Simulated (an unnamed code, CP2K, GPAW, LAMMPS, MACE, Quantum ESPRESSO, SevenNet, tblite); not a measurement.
**Amorphous Ge (66 atoms) in GPAW**

Wanted: GPAW inputs and outputs for amorphous Ge (66 atoms), checked against a plane-wave reference.

Calculated with GPAW 26.7.0; the method is named at each step.

## (1) The structure

The cell holds 66 atoms: 66 Ge. Its edges and angles: a = 11.531 Å, b = 11.531 Å, c = 11.531 Å, α = 90.0°, β = 90.0°, γ = 90.0°. 66 atoms (66 Ge) placed at random at 5.19 g/cm³, melted at 3500 K for 10 ps at fixed volume with the Tersoff potential (Tersoff, Phys. Rev. B 39, 5566 (1989)). Quenched from 3500 K to 300 K at 5 K/ps and fixed volume, held 5 ps, then minimised at fixed cell.

The yardstick, on the same geometry:

- method: Kohn-Sham DFT, PBE, SSSP efficiency 1.3.0 pseudopotentials, plane waves (Quantum ESPRESSO 7.5); sssp-pbe-1.3.0-efficiency, cutoffs 45/360 Ry, Γ point
- r.m.s. force component: 0.2306 eV/Å
- longest force: 0.7477 eV/Å
- pressure: 2.79 GPa
- time: 6 min on 4 MPI ranks of Intel Xeon Platinum 8259CL at 2.50GHz (Skylake/Cascade Lake), shared host
- CPU time: 24 min

## (2) PBE, LCAO dzp, h 0.2 Å

Method: Kohn-Sham DFT, PBE, PAW, atomic orbitals (dzp).

File run.py:

```python
import numpy as np
from ase.io import read
from gpaw import GPAW, FermiDirac

atoms = read("structure.xyz")
atoms.calc = GPAW(
    mode="lcao",
    basis="dzp",
    h=0.2,
    xc="PBE",
    kpts={"size": (1, 1, 1), "gamma": True},
    occupations=FermiDirac(0.05),
    maxiter=200,
    symmetry={"point_group": False},
    txt="gpaw.txt",
)
energy = atoms.get_potential_energy(force_consistent=True)
forces = atoms.get_forces()
print(f"energy {energy:.6f} eV")
print("forces (eV/A)")
for i, (a, f) in enumerate(zip(atoms, forces)):
    print(f"{i:4d} {a.symbol:2s} {f[0]:10.5f} {f[1]:10.5f} {f[2]:10.5f}")
print(f"Fermi level {atoms.calc.get_fermi_level():.4f} eV")
for k in range(len(atoms.calc.get_ibz_k_points())):
    for s in range(atoms.calc.get_number_of_spins()):
        e = atoms.calc.get_eigenvalues(kpt=k, spin=s)
        n = np.searchsorted(e, atoms.calc.get_fermi_level())
        print(f"k {k} spin {s} levels about the Fermi level:", np.round(e[max(n - 6, 0):n], 4).tolist(), "|", np.round(e[n:n + 6], 4).tolist())
```

File structure.xyz:

```xyz
66
Lattice="11.53150 0.00000 0.00000 0.00000 11.53150 0.00000 0.00000 0.00000 11.53150" Properties=species:S:1:pos:R:3 pbc="T T T"
Ge 8.95479 7.46249 11.02677
Ge 5.30172 0.69177 1.13389
Ge 3.77945 4.35579 9.07379
Ge 8.16349 11.32774 3.66794
Ge 11.45458 5.76771 8.79138
Ge 2.11384 8.92423 8.53446
Ge 5.20474 6.58137 9.39552
Ge 1.53450 5.97251 0.48894
Ge 6.99778 6.42893 1.66019
Ge 4.41622 0.09721 7.66660
Ge 5.71317 0.37339 3.61132
Ge 0.48917 3.46452 3.43028
Ge 0.89438 7.52926 10.13561
Ge 4.04513 10.06608 3.99959
Ge 2.78590 11.07093 9.44845
Ge 4.02380 10.39841 11.51340
Ge 2.44918 3.86040 11.16906
Ge 10.83592 7.78296 3.22963
Ge 3.09563 3.25488 3.73851
Ge 8.94072 1.27515 1.84769
Ge 1.09642 2.41170 7.15299
Ge 5.14432 9.36081 6.19357
Ge 6.04896 3.21348 0.30455
Ge 3.75074 5.63913 3.93339
Ge 10.83223 9.12453 11.01385
Ge 6.60409 10.06908 8.40692
Ge 1.81863 4.67176 7.67491
Ge 7.87705 3.44642 2.00740
Ge 10.34283 11.02181 9.35389
Ge 8.46078 8.90912 3.23620
Ge 7.41787 8.81018 0.88746
Ge 2.48942 6.29424 5.92638
Ge 3.45541 6.69888 1.71047
Ge 8.43806 4.24936 8.61599
Ge 6.20003 6.07226 3.98298
Ge 10.12270 10.18185 7.06823
Ge 7.71065 6.61770 9.00749
Ge 0.22867 11.34146 3.25361
Ge 9.05776 4.16599 6.15263
Ge 7.97403 0.26834 9.60908
Ge 10.23778 4.26077 10.31031
Ge 3.88323 7.67064 7.46688
Ge 11.28484 5.58517 2.16815
Ge 10.07484 6.41417 6.83322
Ge 5.29976 2.41297 5.11976
Ge 7.04494 8.08324 5.11214
Ge 7.21872 3.94089 4.44193
Ge 3.01180 9.11507 1.84585
Ge 2.93119 1.43971 5.86965
Ge 11.36764 1.74103 1.76524
Ge 10.04428 0.25934 5.13832
Ge 6.94139 2.54154 9.48454
Ge 7.54714 11.34215 0.41675
Ge 10.82877 2.61027 5.50791
Ge 5.11999 2.53485 7.84684
Ge 0.30535 7.37532 5.43295
[... 6 atom lines left out ...]
Ge 1.97823 10.95527 4.92199
Ge 3.72329 2.71671 1.37963
Ge 0.75151 0.99817 9.22428
Ge 9.24988 5.28108 0.88112
```

Command:

```console
OMP_NUM_THREADS=1 python run.py > output.txt
```

Log:

```text
energy -272.621819 eV
forces (eV/A)
   0 Ge    0.24683    0.04294    0.10055
   1 Ge   -0.31062    0.10634    0.33586
   2 Ge    0.25004   -0.15019    0.10531
   3 Ge   -0.31941    0.37448    0.32214
   4 Ge   -0.12395    0.30631    0.04562
   5 Ge    0.12665   -0.02480    0.50902
   6 Ge   -0.10146    0.22682   -0.15598
   7 Ge   -0.33993    0.15062   -0.33411
   8 Ge    0.20806    0.63394    0.19947
   9 Ge    0.23300    0.26863   -0.05363
  10 Ge    0.00485    0.06506   -0.01147
  11 Ge   -0.18491    0.54463   -0.04286
  12 Ge    0.37554   -0.15128   -0.14735
  13 Ge   -0.13844   -0.38744    0.04910
  14 Ge    0.00979    0.24362    0.33804
  15 Ge   -0.32167    0.12165   -0.20090
  16 Ge    0.15331   -0.10118   -0.32730
  17 Ge   -0.30442   -0.38014   -0.00369
  18 Ge   -0.11826   -0.34693    0.04680
  19 Ge    0.12056    0.08866    0.11267
  20 Ge   -0.22111   -0.36965    0.25057
  21 Ge    0.09471    0.06821   -0.39119
  22 Ge   -0.06017    0.22654   -0.13188
  23 Ge    0.09625    0.26577   -0.28391
[...]
58 Ge   -0.17651   -0.01952   -0.20730
  59 Ge    0.12474    0.01339   -0.26162
  60 Ge   -0.29741   -0.33115   -0.50192
  61 Ge   -0.36212   -0.40305    0.35671
  62 Ge    0.04992    0.06524   -0.42961
  63 Ge    0.33706   -0.43311   -0.01709
  64 Ge    0.24304   -0.05401   -0.24656
  65 Ge    0.07967   -0.23405   -0.13521
Fermi level 5.4378 eV
k 0 spin 0 levels about the Fermi level: [4.9544, 4.9859, 5.1253, 5.215, 5.349, 5.3904] | [5.4896, 5.5187, 5.6667, 5.8636, 5.9248, 6.0009]
```

gpaw.txt:

```text
Input parameters:
  mode=LCAO(),
  basis={'default': 'dzp'},
  h=0.2,
  kpts=MonkhorstPack(size=(1, 1, 1), gamma=True),
  maxiter=200,
  occupations=Occupations(name='fermi-dirac', width=0.05, fixmagmom=False),
  symmetry=Symmetry(point_group=False),
  xc=XC(name='PBE')
Unit cell  # Å
| periodic |         x |         y |         z |   lengths |    angles |
|----------|-----------|-----------|-----------|-----------|-----------|
|      yes | 11.531500 |  0.000000 |  0.000000 | 11.531500 | 90.000000 |
|      yes |  0.000000 | 11.531500 |  0.000000 | 11.531500 | 90.000000 |
|      yes |  0.000000 |  0.000000 | 11.531500 | 11.531500 | 90.000000 |
Number of symmetries: 1
Symmetry operations  # r_c * U_cc + t_c -> r_c
|   | kind |            matrix            |
|---|------|------------------------------|
| 0 |  E   |  1, 0, 0,  0, 1, 0,  0, 0, 1 |
BZ-sampling:
  Number of BZ points: 1
  Number of IBZ points: 1
  Monkhorst-Pack size: [1, 1, 1]
  Monkhorst-Pack shift: [0, 0, 0]
[... lines left out ...]
  Fermi-Dirac:
[... lines left out ...]
xc functional:
  name: PBE with 2 nearest neighbor stencil
interpolation: tri-quintic # 5. degree polynomial
convergence criteria:
- Maximum [total energy] change in last 3 cyles: 0.0005 eV / valence electron
- Maximum integral of absolute [dens]ity change: 0.0001 electrons / valence electron
- Maximum integral of absolute [eigenst]ate change: 4e-08 eV^2 / valence electron
maximum number of iterations: 200
SCF iterations
|iter     |      energy | eigst |  dens |
|---------|-------------|-------|-------|
|iter:   1| -272.920496 |      c|       |
|iter:   2| -272.807371 |      c| -1.07 |
|iter:   3| -277.330387 |      c| -1.09 |
|iter:   4| -280.822914 |      c| -1.27 |
|iter:   5| -273.066898 |      c| -1.14 |
|iter:   6| -272.612154 |      c| -1.73 |
|iter:   7| -272.562672 |      c| -2.04 |
|iter:   8| -272.528451c|      c| -2.20 |
|iter:   9| -272.522293c|      c| -2.43 |
|iter:  10| -272.515456c|      c| -2.58 |
|iter:  11| -272.514755c|      c| -2.86 |
|iter:  12| -272.513564c|      c| -3.08 |
|iter:  13| -272.513451c|      c| -3.30 |
|iter:  14| -272.513486c|      c| -3.69 |
|iter:  15| -272.513431c|      c| -4.02c|
Converged in 15 steps
Energy contributions relative to reference atoms: (reference = -3768444.098265)
Energy contributions:
  Kinetic:        1009.079239
  Coulomb:        -906.406256
  Zero:              0.415122
  External:          0.000000
  Xc:             -375.493147
  Entropy:          -0.216777
  Spinorbit:         0.000000
  ----------------------------
  Free energy:    -272.621819
  Extrapolated:   -272.513431
dipole moment: (-0.097569, 16.479930, 6.240687)  # |e|*Ang
Fermi level: 5.438
Eigenvalues  # (at kpt = [0.000, 0.000, 0.000])
| band index |      eig [eV] | occ [0-2] |
|------------|---------------|-----------|
|          0 |        -7.056 |     2.000 |
|        ... |               |           |
|        124 |         4.735 |     2.000 |
|        125 |         4.826 |     2.000 |
[...]
|        139 |         6.341 |     0.000 |
|        ... |               |           |
|        162 |         8.051 |     0.000 |
Gap: 0.099 eV
Transition (v -> c):
  (s=0, k=0, n=131, [0.00, 0.00, 0.00]) -> (s=0, k=0, n=132, [0.00, 0.00, 0.00])
No difference between direct/indirect transitions
```

Hardware: 1 thread of Intel Xeon Platinum 8259CL at 2.50GHz (Skylake/Cascade Lake), shared host.

Banners, paths, timers and routine set-up lines are dropped from the logs unmarked, and long logs keep their key lines alone; longer cuts are marked.

Numbers from this run, and their distance from the reference:

```yaml
r_m_s_force_component: 0.2561 eV/Å
r_m_s_difference_of_force_components: 45.21 meV/Å
longest_difference_of_force_vectors: 126 meV/Å
force_difference_over_r_m_s_force: 19.61 %
slope_of_forces_against_the_reference_s: 1.098
correlation_of_force_components: 0.9882
```

A closer look about Ge39, which bears the longest force: 9 atoms, nearest first, numbered in the order of the input, with positions taken from that point.

| atom | x | y | z | distance (Å) | bonds | Fx | Fy | Fz (eV/Å) |
| --- | --- | --- | --- | --- | --- | --- | --- | --- |
| Ge39 | 0.00 | 0.00 | 0.00 | 0.00 | 4 | -0.04 | 0.69 | 0.37 |
| Ge54 | 1.77 | -1.56 | -0.64 | 2.44 | 4 | 0.04 | -0.05 | -0.26 |
| Ge47 | -1.84 | -0.23 | -1.71 | 2.52 | 4 | 0.38 | -0.52 | -0.17 |
| Ge34 | -0.62 | 0.08 | 2.46 | 2.54 | 4 | 0.33 | -0.42 | -0.38 |
| Ge44 | 1.02 | 2.25 | 0.68 | 2.56 | 4 | 0.01 | -0.33 | -0.25 |
| Ge5 | 2.40 | 1.60 | 2.64 | 3.91 | 4 | -0.12 | 0.31 | 0.05 |
| Ge37 | -1.35 | 2.45 | 2.85 | 4.00 | 4 | -0.10 | -0.08 | 0.10 |
| Ge35 | -2.86 | 1.91 | -2.17 | 4.06 | 4 | -0.27 | 0.08 | 0.35 |
| Ge12 | 2.96 | -0.70 | -2.72 | 4.08 | 4 | -0.18 | 0.54 | -0.04 |

Atoms are counted from 1 here, from 0 in the log.

Forces lie 20 % from the reference's.

## (3) PBE, LCAO szp(dzp), h 0.2 Å

Method: Kohn-Sham DFT, PBE, PAW, atomic orbitals (szp(dzp)).

Changes to run.py since step 2:

```diff
@@ -7,3 +7,3 @@
     mode="lcao",
-    basis="dzp",
+    basis="szp(dzp)",
     h=0.2,
```

structure.xyz is that of step 2.

Log:

```text
energy -262.914880 eV
forces (eV/A)
   0 Ge    0.34655    0.00769    0.01853
   1 Ge   -0.27880    0.07393    0.32074
   2 Ge    0.36272   -0.15728    0.14847
   3 Ge   -0.41250    0.39786    0.43005
   4 Ge   -0.18038    0.30289    0.01659
   5 Ge    0.10325   -0.04716    0.54700
[...]
63 Ge    0.27812   -0.50760    0.04624
  64 Ge    0.32113   -0.09093   -0.39570
  65 Ge   -0.01026   -0.24720   -0.19255
Fermi level 5.2769 eV
k 0 spin 0 levels about the Fermi level: [4.7747, 4.81, 4.9419, 5.0541, 5.1884, 5.2293] | [5.3225, 5.3658, 5.5328, 5.7126, 5.794, 5.8966]
```

gpaw.txt:

```text
Input parameters:
  mode=LCAO(),
  basis={'default': 'szp(dzp)'},
  h=0.2,
  kpts=MonkhorstPack(size=(1, 1, 1), gamma=True),
  maxiter=200,
  occupations=Occupations(name='fermi-dirac', width=0.05, fixmagmom=False),
[... lines left out ...]
  Fermi-Dirac:
[... lines left out ...]
convergence criteria:
- Maximum [total energy] change in last 3 cyles: 0.0005 eV / valence electron
[... lines left out ...]
Converged in 15 steps
[... lines left out ...]
  Free energy:    -262.914880
[... lines left out ...]
Fermi level: 5.277
[... lines left out ...]
|        ... |               |           |
|        162 |         8.033 |     0.000 |
Gap: 0.093 eV
Transition (v -> c):
  (s=0, k=0, n=131, [0.00, 0.00, 0.00]) -> (s=0, k=0, n=132, [0.00, 0.00, 0.00])
No difference between direct/indirect transitions
```

Numbers from this run, and their distance from the reference:

* r.m.s. force component: 0.3057 eV/Å
* r.m.s. difference of force components: 116 meV/Å
* longest difference of force vectors: 342.7 meV/Å
* force difference over r.m.s. force: 50.31 %
* slope of forces against the reference's: 1.253
* correlation of force components: 0.9447

This is a coarse setting, run to see what it loses.

Against the first run (20 %), the force difference from the reference is 50 %, with 594 basis functions against 858: the smaller basis costs accuracy.

## (4) PBE, LCAO dzp, h 0.2 Å, other mixer settings

Method: Kohn-Sham DFT, PBE, PAW, atomic orbitals (dzp).

Changes to run.py since step 3:

```diff
@@ -2,3 +2,3 @@
 from ase.io import read
-from gpaw import GPAW, FermiDirac
+from gpaw import GPAW, FermiDirac, Mixer
 
@@ -7,3 +7,3 @@
     mode="lcao",
-    basis="szp(dzp)",
+    basis="dzp",
     h=0.2,
@@ -12,2 +12,3 @@
     occupations=FermiDirac(0.05),
+    mixer=Mixer(0.03, 7, 100),
     maxiter=200,
```

structure.xyz is that of step 3.

Log:

```text
energy -272.621812 eV
forces (eV/A)
   0 Ge    0.24564    0.04564    0.10534
   1 Ge   -0.31225    0.10467    0.33690
   2 Ge    0.24738   -0.15527    0.10124
   3 Ge   -0.31647    0.37375    0.32249
   4 Ge   -0.12412    0.30657    0.04390
   5 Ge    0.12442   -0.02395    0.50877
   6 Ge   -0.09679    0.22933   -0.15635
   7 Ge   -0.33791    0.15189   -0.33099
   8 Ge    0.20785    0.63665    0.19721
   9 Ge    0.23358    0.27212   -0.05055
  10 Ge    0.00416    0.06589   -0.01157
  11 Ge   -0.18533    0.54301   -0.04115
[...]
61 Ge   -0.35932   -0.40444    0.35456
  62 Ge    0.04943    0.06718   -0.43082
  63 Ge    0.33747   -0.43437   -0.01658
  64 Ge    0.24118   -0.05326   -0.24481
  65 Ge    0.08121   -0.23395   -0.13356
Fermi level 5.4377 eV
k 0 spin 0 levels about the Fermi level: [4.9544, 4.9859, 5.1254, 5.2149, 5.349, 5.3903] | [5.4896, 5.5186, 5.6666, 5.8634, 5.9247, 6.0007]
```

gpaw.txt:

```text
Input parameters:
  mode=LCAO(),
  basis={'default': 'dzp'},
  h=0.2,
  kpts=MonkhorstPack(size=(1, 1, 1), gamma=True),
  maxiter=200,
  mixer=Pulay(name='pulay', nmaxold=7, beta=0.03, weight=100, sigma=0.015, g_ss=None),
  occupations=Occupations(name='fermi-dirac', width=0.05, fixmagmom=False),
[... lines left out ...]
  Fermi-Dirac:
[... lines left out ...]
convergence criteria:
- Maximum [total energy] change in last 3 cyles: 0.0005 eV / valence electron
[... lines left out ...]
Converged in 20 steps
[... lines left out ...]
  Free energy:    -272.621812
[... lines left out ...]
Fermi level: 5.438
[... lines left out ...]
|          0 |        -7.056 |     2.000 |
|        ... |               |           |
|        124 |         4.735 |     2.000 |
|        125 |         4.826 |     2.000 |
[...]
|        139 |         6.341 |     0.000 |
|        ... |               |           |
|        162 |         8.051 |     0.000 |
Gap: 0.099 eV
Transition (v -> c):
  (s=0, k=0, n=131, [0.00, 0.00, 0.00]) -> (s=0, k=0, n=132, [0.00, 0.00, 0.00])
No difference between direct/indirect transitions
```

Compared with the plane-wave run:

- r.m.s. force component: 0.2559 eV/Å
- r.m.s. difference of force components: 44.55 meV/Å
- longest difference of force vectors: 122.5 meV/Å
- force difference over r.m.s. force: 19.32 %
- slope of forces against the reference's: 1.097
- correlation of force components: 0.9886
- energy less the same-level run's: 0.0001 meV/atom
- r.m.s. force difference from the same-level run: 2.014 meV/Å

Against the first run (20 %), the force difference from the reference is 19 %: another solver or mixer reaches the same state.

(Continued in part 2 of 2.)

[Also dropped from logs without a mark: logging warnings of Python, and SIESTA's first energy breakdown and zero terms.]

[Logs are printed without paths, hosts, clocks, repeated set-up lines and the standing remarks that a program may print on its own settings, such as how far it seeks lower states.]

[Hosts, paths, dates, database ids (printed as entryN), source tags and the programs' standing remarks are cut or masked in the printed files.]
